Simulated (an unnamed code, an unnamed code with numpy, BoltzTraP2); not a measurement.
# NiO: Seebeck coefficient, 600 K against p-type doping, fitted and tested on a withheld row

System: NiO, 1 Ni and 1 O in the cell, space group Fm-3m. Cell as run: a = 2.950, b = 2.950, c = 2.950 Å, angles 60.0, 60.0, 60.0°, 2 atoms. From the study “Carriers in NiO”.

Method: DFT PBEsol+U, scalar-relativistic, plane waves, PAW (unnamed code). Settings shared by all rows: cutoff 420 eV, Gaussian occupations. Semilocal functionals usually give gaps that are too small, and light masses that are too light along with them. The cell is held at the given size, where this functional leaves a pressure of 4.3 GPa; gaps, masses and elastic constants belong to that cell. With a net moment the two band edges can belong to opposite spins, so this gap need not be an optical one.

Boltzmann transport in rigid bands with a constant relaxation time, without phonon drag. Mean of the diagonal.

The table, with one value held back:

| p-type doping (cm⁻³) | Seebeck coefficient, 600 K (μV/K) |
| --- | --- |
| 1.000e17 | 979.8 |
| 1.000e18 | 781.4 |
| 3.000e18 | 686.8 |
| 1.000e19 | 583.1 |
| 3.000e19 | ? |
| 1.000e20 | 385.8 |
| 3.000e20 | 293.6 |
| 1.000e21 | 197.3 |

**Question.** Choose a law, fit it, and give the withheld Seebeck coefficient, 600 K (p-type doping = 3.000e19 cm⁻³).

**Law.** For a non-degenerate semiconductor the Seebeck coefficient moves by (k/e) ln 10 = 198 μV/K for each decade of carriers, a straight line in log10 n. Only rows with |S| over 200 μV/K (a picked bound, near the onset of degeneracy) and past any maximum of |S| are used. In symbols, S = c0 + c1 log10 n, with Seebeck coefficient, 600 K in μV/K.

**Fit.** Least squares on 6 rows: the means are 18.8257 for log10 n and 618.417 for the value; the sums about the means are Sxx = 8.27271 and Sxy = -1633.89. So c1 = Sxy/Sxx = -197.503 and c0 = 618.417 − c1 × 18.8257 = 4336.55.

| p-type doping (cm⁻³) | log10 n | computed | fit | computed − fit |
| --- | --- | --- | --- | --- |
| 1.000e17 | 17 | 979.8 | 979.00 | 0.80 |
| 1.000e18 | 18 | 781.4 | 781.50 | -0.10 |
| 3.000e18 | 18.477 | 686.8 | 687.29 | -0.49 |
| 1.000e19 | 19 | 583.1 | 583.99 | -0.89 |
| 1.000e20 | 20 | 385.8 | 386.49 | -0.69 |
| 3.000e20 | 20.477 | 293.6 | 292.28 | 1.32 |

The slope is -198 μV/K a decade, 100 % of the non-degenerate 198.

**Prediction.** At p-type doping = 3.000e19 cm⁻³, log10 n = 19.477, so the law predicts 489.78 μV/K. The computed value is 488.7 μV/K, 1.08 below the prediction (0.2 % of it). The row lies between fitted rows, so this is an interpolation. The miss is 1.3 times the rms residual of the fit, 0.81.

Wall times in the study that this comes from, which may hold more runs than are used here (unnamed code, PBEsol+U, spin-polarised, NiO, 2 atoms, cutoff 420 eV), all on 4 threads of Arm Neoverse V1, shared host:

| run | k-mesh | dense mesh | wall time |
| --- | --- | --- | --- |
| SCF | 8×8×8 | – | 2.4 s |
| SCF | 12×12×12 | – | 5.4 s |
| SCF, dense-mesh levels and bands, from a saved state | 12×12×12 | 24×24×24 | 7.4 s |
| SCF and states at listed k-points, from a saved state | 12×12×12 | – | 4.2 s |

[Hosts, paths, dates, database ids (printed as entryN), source tags and the programs' standing remarks are cut or masked in the printed files.]
